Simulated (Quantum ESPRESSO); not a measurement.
# BaFeF4: which magnetic order is lowest

A self-consistent run ends on one state, which hangs on the start. Several orders of BaFeF4 are started in Quantum ESPRESSO and their energies compared.

Main program and level: Quantum ESPRESSO 7.5; PBEsol with U = 4.5 eV on Fe d (ortho-atomic projectors); plane waves with GBRV 1.5 PBEsol potentials, no spin-orbit coupling.

## Step 1: Starting point

Symmetry: Cmc2_1, No. 36, orthorhombic system. Conventional cell: a = 4.240 Å, b = 14.873 Å, c = 5.834 Å, α = 90.00°, β = 90.00°, γ = 90.00°. Nearest to Ba lie 10 F at 2.63 to 3.36 Å. Nearest to Fe lie 6 F at 2.00 to 2.12 Å. F has 2 Fe at 2.12 Å and 2 Ba at 2.84 to 3.36 Å nearest. F has 1 Fe at 2.03 Å and 3 Ba at 2.63 to 3.01 Å nearest. F has 1 Fe at 2.03 Å and 3 Ba at 2.64 to 2.71 Å nearest. Nearest to F lie 2 Fe at 2.00 to 2.12 Å and 2 Ba at 2.86 Å. Farther neighbours and most contacts between anions are not listed.

The cell comes from the Crystallography Open Database.

## Step 2: Start 1: ferro ++

The signs are those of the starting moments on the seeded atoms, the atoms that are given a moment.

File pw.in:

```
&CONTROL
  calculation = 'scf'
  prefix = 'pwscf'
  outdir = './tmp'
  pseudo_dir = './pseudo'
  disk_io = 'nowf'
/
&SYSTEM
  ibrav = 0
  nat = 12
  ntyp = 3
  ecutwfc = 40
  ecutrho = 280
  nbnd = 74
  occupations = 'smearing'
  smearing = 'fd'
  degauss = 0.00367493
  nspin = 2
  starting_magnetization(1) = 0
  starting_magnetization(2) = 0.25
  starting_magnetization(3) = 0
/
&ELECTRONS
  conv_thr = 2.4d-08
  electron_maxstep = 150
  mixing_beta = 0.3
/
ATOMIC_SPECIES
Ba    137.3270 ba_pbesol_v1.uspp.F.UPF
Fe     55.8450 fe_pbesol_v1.5.uspp.F.UPF
F      18.9984 f_pbesol_v1.4.uspp.F.UPF
CELL_PARAMETERS angstrom
   2.1200000000   -7.4365000000    0.0000000000
   2.1200000000    7.4365000000    0.0000000000
   0.0000000000    0.0000000000    5.8340000000
ATOMIC_POSITIONS crystal
Ba      0.1507600000    0.8492400000    0.9600000000
Ba      0.8492400000    0.1507600000    0.4600000000
Fe      0.5864700000    0.4135300000    0.5011600000
Fe      0.4135300000    0.5864700000    0.0011600000
F       0.0799000000    0.9201000000    0.5074000000
F       0.9201000000    0.0799000000    0.0074000000
F       0.6690000000    0.3310000000    0.2236000000
F       0.3310000000    0.6690000000    0.7236000000
F       0.6989000000    0.3011000000    0.6990000000
F       0.3011000000    0.6989000000    0.1990000000
F       0.4689000000    0.5311000000    0.3355000000
F       0.5311000000    0.4689000000    0.8355000000
K_POINTS automatic
6 6 6 0 0 0
HUBBARD {ortho-atomic}
U Fe-3d 4.5000
```

Command:

```
OMP_NUM_THREADS=1 mpirun -n 4 pw.x -nk 4 -in pw.in > pw.out
```

Output:

```text
Program PWSCF v.7.5 starts

     Message from routine setup:
     using ibrav=0 with symmetry is DISCOURAGED, use correct ibrav instead

     K-points division:     npool     =       4
     Subspace diagonalization in iterative solution of the eigenvalue problem:

     G-vector sticks info
     --------------------
     sticks:   dense  smooth     PW     G-vecs:    dense   smooth      PW
     Sum        2515    1437    461                98329    42401    7709

     Using Slab Decomposition

     bravais-lattice index     =            0
     lattice parameter (alat)  =      14.6128  a.u.
     unit-cell volume          =    1241.3592 (a.u.)^3
     number of atoms/cell      =           12
     number of atomic types    =            3
     number of electrons       =       108.00
     number of Kohn-Sham states=           74
     kinetic-energy cutoff     =      40.0000  Ry
     charge density cutoff     =     280.0000  Ry
     scf convergence threshold =      2.4E-08
     mixing beta               =       0.3000
     number of iterations used =            8  plain     mixing
     Exchange-correlation= SLA  PW   PSX  PSC
                           (   1   4  10   8   0   0   0)
     Hubbard projectors: ortho-atomic
     Hubbard parameters of DFT+U (Dudarev formulation) in eV:
     U(Fe-3d) =  4.5000

     Internal variables: lda_plus_u =T, lda_plus_u_kind = 0

     Internal variables: orbital_resolved =F, hub_pot_fix =F, apply_U = F

     celldm(1)=  14.612842  celldm(2)=   0.000000  celldm(3)=   0.000000
     celldm(4)=   0.000000  celldm(5)=   0.000000  celldm(6)=   0.000000

     crystal axes: (cart. coord. in units of alat)
               a(1) = (   0.274157  -0.961685   0.000000 )
               a(2) = (   0.274157   0.961685   0.000000 )
               a(3) = (   0.000000   0.000000   0.754450 )

     reciprocal axes: (cart. coord. in units 2 pi/alat)
               b(1) = (  1.823770 -0.519921  0.000000 )
               b(2) = (  1.823770  0.519921 -0.000000 )
               b(3) = ( -0.000000  0.000000  1.325468 )

     PseudoPot. # 1 for Ba read from file:
     ba_pbesol_v1.uspp.F.UPF
     Pseudo is Ultrasoft + core correction, Zval = 10.0
     Generated by new atomic code, or converted to UPF format
     Using radial grid of  907 points,  7 beta functions with:
                l(1) =   0
                l(2) =   0
                l(3) =   1
                l(4) =   1
                l(5) =   2
                l(6) =   2
                l(7) =   3
     Q(r) pseudized with  6 coefficients,  rinner =    1.700   1.700   1.700
                                                       1.700   1.700   1.700
                                                       1.700

     PseudoPot. # 2 for Fe read from file:
     fe_pbesol_v1.5.uspp.F.UPF
     Pseudo is Ultrasoft + core correction, Zval = 16.0
     Generated by new atomic code, or converted to UPF format
     Using radial grid of  861 points,  6 beta functions with:
                l(1) =   0
                l(2) =   0
                l(3) =   1
                l(4) =   1
                l(5) =   2
                l(6) =   2
     Q(r) pseudized with  8 coefficients,  rinner =    1.000   1.000   1.000
                                                       1.000   1.000

     PseudoPot. # 3 for F  read from file:
     f_pbesol_v1.4.uspp.F.UPF
     Pseudo is Ultrasoft, Zval =  7.0
     Generated by new atomic code, or converted to UPF format
     Using radial grid of  799 points,  4 beta functions with:
                l(1) =   0
                l(2) =   0
                l(3) =   1
                l(4) =   1
     Q(r) pseudized with  8 coefficients,  rinner =    0.950   0.950   0.950

     atomic species   valence    mass     pseudopotential
     Ba               10.00   137.32700     Ba( 1.00)
     Fe               16.00    55.84500     Fe( 1.00)
     F                 7.00    18.99840     F ( 1.00)

     Starting magnetic structure
     atomic species   magnetization
     Ba              0.000
     Fe              0.250
     F               0.000

      4 Sym. Ops. (no inversion) found ( 2 have fractional translation)

   Cartesian axes

     site n.     atom                  positions (alat units)
         1        Ba     tau(   1) = (   0.2741574   0.6717176   0.7242722  )
         2        Ba     tau(   2) = (   0.2741574  -0.6717176   0.3470471  )
         3        Fe     tau(   3) = (   0.2741574  -0.1663138   0.3781003  )
         4        Fe     tau(   4) = (   0.2741574   0.1663138   0.0008752  )
         5        F      tau(   5) = (   0.2741574   0.8080076   0.3828081  )
         6        F      tau(   6) = (   0.2741574  -0.8080076   0.0055829  )
         7        F      tau(   7) = (   0.2741574  -0.3250495   0.1686951  )
         8        F      tau(   8) = (   0.2741574   0.3250495   0.5459202  )
         9        F      tau(   9) = (   0.2741574  -0.3825582   0.5273607  )
        10        F      tau(  10) = (   0.2741574   0.3825582   0.1501356  )
        11        F      tau(  11) = (   0.2741574   0.0598168   0.2531181  )
        12        F      tau(  12) = (   0.2741574  -0.0598168   0.6303432  )

     number of k points=    52  Fermi-Dirac smearing, width (Ry)=  0.0037
                       cart. coord. in units 2pi/alat
        k(    1) = (   0.0000000   0.0000000   0.0000000), wk =   0.0046296
        k(    2) = (   0.0000000   0.0000000   0.2209114), wk =   0.0092593
        k(    3) = (   0.0000000   0.0000000   0.4418228), wk =   0.0092593
        k(    4) = (   0.0000000   0.0000000  -0.6627342), wk =   0.0046296
        k(    5) = (   0.3039616   0.0866535   0.0000000), wk =   0.0185185
        [... 47 further k-points ...]

     Dense  grid:    98329 G-vectors     FFT dimensions: (  80,  80,  60)

     Smooth grid:    42401 G-vectors     FFT dimensions: (  60,  60,  48)

     Check: negative core charge=   -0.000017
     Generating pointlists ...
     new r_m :   0.1405 (alat units)  2.0525 (a.u.) for type    1
     new r_m :   0.1066 (alat units)  1.5574 (a.u.) for type    2
     new r_m :   0.1066 (alat units)  1.5574 (a.u.) for type    3

     Initial potential from superposition of free atoms

     starting charge     105.9724, renormalised to     108.0000

     negative rho (up, down):  9.869E-02 9.870E-02

     STARTING HUBBARD OCCUPATIONS:

     =================== HUBBARD OCCUPATIONS ===================
     ------------------------ ATOM    3 ------------------------
     Tr[ns(  3)] (up, down, total) =   5.00000  0.00000  5.00000
     Atomic magnetic moment for atom   3 =   5.00000
     [... lines left out ...]
     ------------------------ ATOM    4 ------------------------
     Tr[ns(  4)] (up, down, total) =   5.00000  0.00000  5.00000
     Atomic magnetic moment for atom   4 =   5.00000
     [... lines left out ...]
     Number of occupied Hubbard levels =   10.0000

     Atomic wfc used for Hubbard projectors are orthogonalized

     Starting wfcs are   84 randomized atomic wfcs

     Self-consistent Calculation

     iteration #  1     ecut=    40.00 Ry     beta= 0.30
     Davidson diagonalization with overlap
     ethr =  1.00E-02,  avg # of iterations =  3.5

     =================== HUBBARD OCCUPATIONS ===================
     ------------------------ ATOM    3 ------------------------
     Tr[ns(  3)] (up, down, total) =   4.98251  1.21789  6.20040
     Atomic magnetic moment for atom   3 =   3.76462
     [... lines left out ...]
     ------------------------ ATOM    4 ------------------------
     Tr[ns(  4)] (up, down, total) =   4.98251  1.21789  6.20040
     Atomic magnetic moment for atom   4 =   3.76462
     [... lines left out ...]
     Number of occupied Hubbard levels =   12.4008

     Threshold (ethr) on eigenvalues was too large:
     Diagonalizing with lowered threshold

     Davidson diagonalization with overlap
     ethr =  4.39E-04,  avg # of iterations =  3.5

     negative rho (up, down):  9.567E-02 9.566E-02

     total energy              =   -1029.77275620 Ry
     estimated scf accuracy    <       0.46989871 Ry

     total magnetization       =     8.00 Bohr mag/cell
     absolute magnetization    =     8.01 Bohr mag/cell

     iteration #  2     ecut=    40.00 Ry     beta= 0.30
     Davidson diagonalization with overlap
     ethr =  4.35E-04,  avg # of iterations =  4.5

     negative rho (up, down):  9.426E-02 9.424E-02

     total energy              =   -1029.90853747 Ry
     estimated scf accuracy    <       0.28820764 Ry

     total magnetization       =     8.00 Bohr mag/cell
     absolute magnetization    =     8.01 Bohr mag/cell

     iteration #  3     ecut=    40.00 Ry     beta= 0.30
     Davidson diagonalization with overlap
     ethr =  2.67E-04,  avg # of iterations =  2.8

     negative rho (up, down):  9.166E-02 9.166E-02

     total energy              =   -1029.97732412 Ry
     estimated scf accuracy    <       0.15872513 Ry

     total magnetization       =     8.00 Bohr mag/cell
     absolute magnetization    =     8.02 Bohr mag/cell

     [... further iterations left out ...]

     iteration # 20     ecut=    40.00 Ry     beta= 0.30
     Davidson diagonalization with overlap
     ethr =  1.65E-09,  avg # of iterations =  3.9

     negative rho (up, down):  9.032E-02 9.035E-02

     total energy              =   -1029.99633340 Ry
     estimated scf accuracy    <       0.00000234 Ry

     total magnetization       =     8.00 Bohr mag/cell
     absolute magnetization    =     8.03 Bohr mag/cell

     iteration # 21     ecut=    40.00 Ry     beta= 0.30
     Davidson diagonalization with overlap
     ethr =  1.65E-09,  avg # of iterations =  3.0

     negative rho (up, down):  9.032E-02 9.035E-02

     total energy              =   -1029.99636009 Ry
     estimated scf accuracy    <       0.00000182 Ry

     total magnetization       =     8.00 Bohr mag/cell
     absolute magnetization    =     8.03 Bohr mag/cell

     iteration # 22     ecut=    40.00 Ry     beta= 0.30
     Davidson diagonalization with overlap
     ethr =  1.65E-09,  avg # of iterations =  2.0

     negative rho (up, down):  9.032E-02 9.035E-02

     total energy              =   -1029.99636093 Ry
     estimated scf accuracy    <       0.00000006 Ry

     total magnetization       =     8.00 Bohr mag/cell
     absolute magnetization    =     8.03 Bohr mag/cell

     iteration # 23     ecut=    40.00 Ry     beta= 0.30
     Davidson diagonalization with overlap
     ethr =  5.59E-11,  avg # of iterations =  2.0

     negative rho (up, down):  9.032E-02 9.035E-02

     Magnetic moment per site  (integrated on atomic sphere of radius R)
     atom   1 (R=0.140)  charge=  6.2712  magn=  0.0007
     atom   2 (R=0.140)  charge=  6.2712  magn=  0.0007
     atom   3 (R=0.107)  charge= 13.1890  magn=  3.4304
     atom   4 (R=0.107)  charge= 13.1890  magn=  3.4304
     atom   5 (R=0.107)  charge=  6.4819  magn=  0.0444
     atom   6 (R=0.107)  charge=  6.4819  magn=  0.0444
     atom   7 (R=0.107)  charge=  6.4977  magn=  0.0308
     atom   8 (R=0.107)  charge=  6.4977  magn=  0.0308
     atom   9 (R=0.107)  charge=  6.5055  magn=  0.0334
     atom  10 (R=0.107)  charge=  6.5055  magn=  0.0334
     atom  11 (R=0.107)  charge=  6.5083  magn=  0.0539
     atom  12 (R=0.107)  charge=  6.5083  magn=  0.0539

     End of self-consistent calculation

     =================== HUBBARD OCCUPATIONS ===================
     ------------------------ ATOM    3 ------------------------
     Tr[ns(  3)] (up, down, total) =   4.96375  1.15740  6.12115
     Atomic magnetic moment for atom   3 =   3.80634
     [... lines left out ...]
     ------------------------ ATOM    4 ------------------------
     Tr[ns(  4)] (up, down, total) =   4.96375  1.15740  6.12115
     Atomic magnetic moment for atom   4 =   3.80634
     [... lines left out ...]
     Number of occupied Hubbard levels =   12.2423

     Number of k-points >= 100: set verbosity='high' to print the bands.

     the Fermi energy is     8.4901 ev

!    total energy              =   -1029.99636112 Ry
     estimated scf accuracy    <          1.7E-09 Ry
     smearing contrib. (-TS)   =      -0.00000000 Ry
     internal energy E=F+TS    =   -1029.99636112 Ry

     The total energy is F=E-TS. E is the sum of the following terms:
     one-electron contribution =    -648.81197730 Ry
     hartree contribution      =     380.17817216 Ry
     xc contribution           =    -187.36842786 Ry
     ewald contribution        =    -574.07218331 Ry
     Hubbard energy            =       0.07805518 Ry

     total magnetization       =     8.00 Bohr mag/cell
     absolute magnetization    =     8.03 Bohr mag/cell

     convergence has been achieved in  23 iterations

=------------------------------------------------------------------------------=
   JOB DONE.
=------------------------------------------------------------------------------=
```

Elapsed: 10 min, on 4 MPI ranks of Arm Neoverse V2, shared host; peak memory 1.7 GiB; 40 min of CPU time.

Spin moment in the atom's sphere by atom:

| atom | spin moment in the atom's sphere (μB) |
| --- | --- |
| Ba1 | 0.00 |
| Ba2 | 0.00 |
| Fe3 | 3.43 |
| Fe4 | 3.43 |
| F5 | 0.04 |
| F6 | 0.04 |
| F7 | 0.03 |
| F8 | 0.03 |
| F9 | 0.03 |
| F10 | 0.03 |
| F11 | 0.05 |
| F12 | 0.05 |

Read from the output:

| Property | Result |
| --- | --- |
| smearing term TS | 6.51e-14 eV |
| magnetization | 8 μB |
| absolute magnetization | 8.032 μB |
| final state | ferromagnetic |

(Continued in part 2 of 2.)

[Logs and program files are shortened in this print: banners, set-up blocks, solver, clock and traceback lines can be left out without a mark of their own.]

[Logs are printed without paths, hosts, clocks, repeated set-up lines and the standing remarks that a program may print on its own settings, such as how far it seeks lower states.]

[Hosts, paths, dates, database ids (printed as entryN), source tags and the programs' standing remarks are cut or masked in the printed files.]

[Where a cell is said to come from a database of computed structures, the database is the Materials Project.]
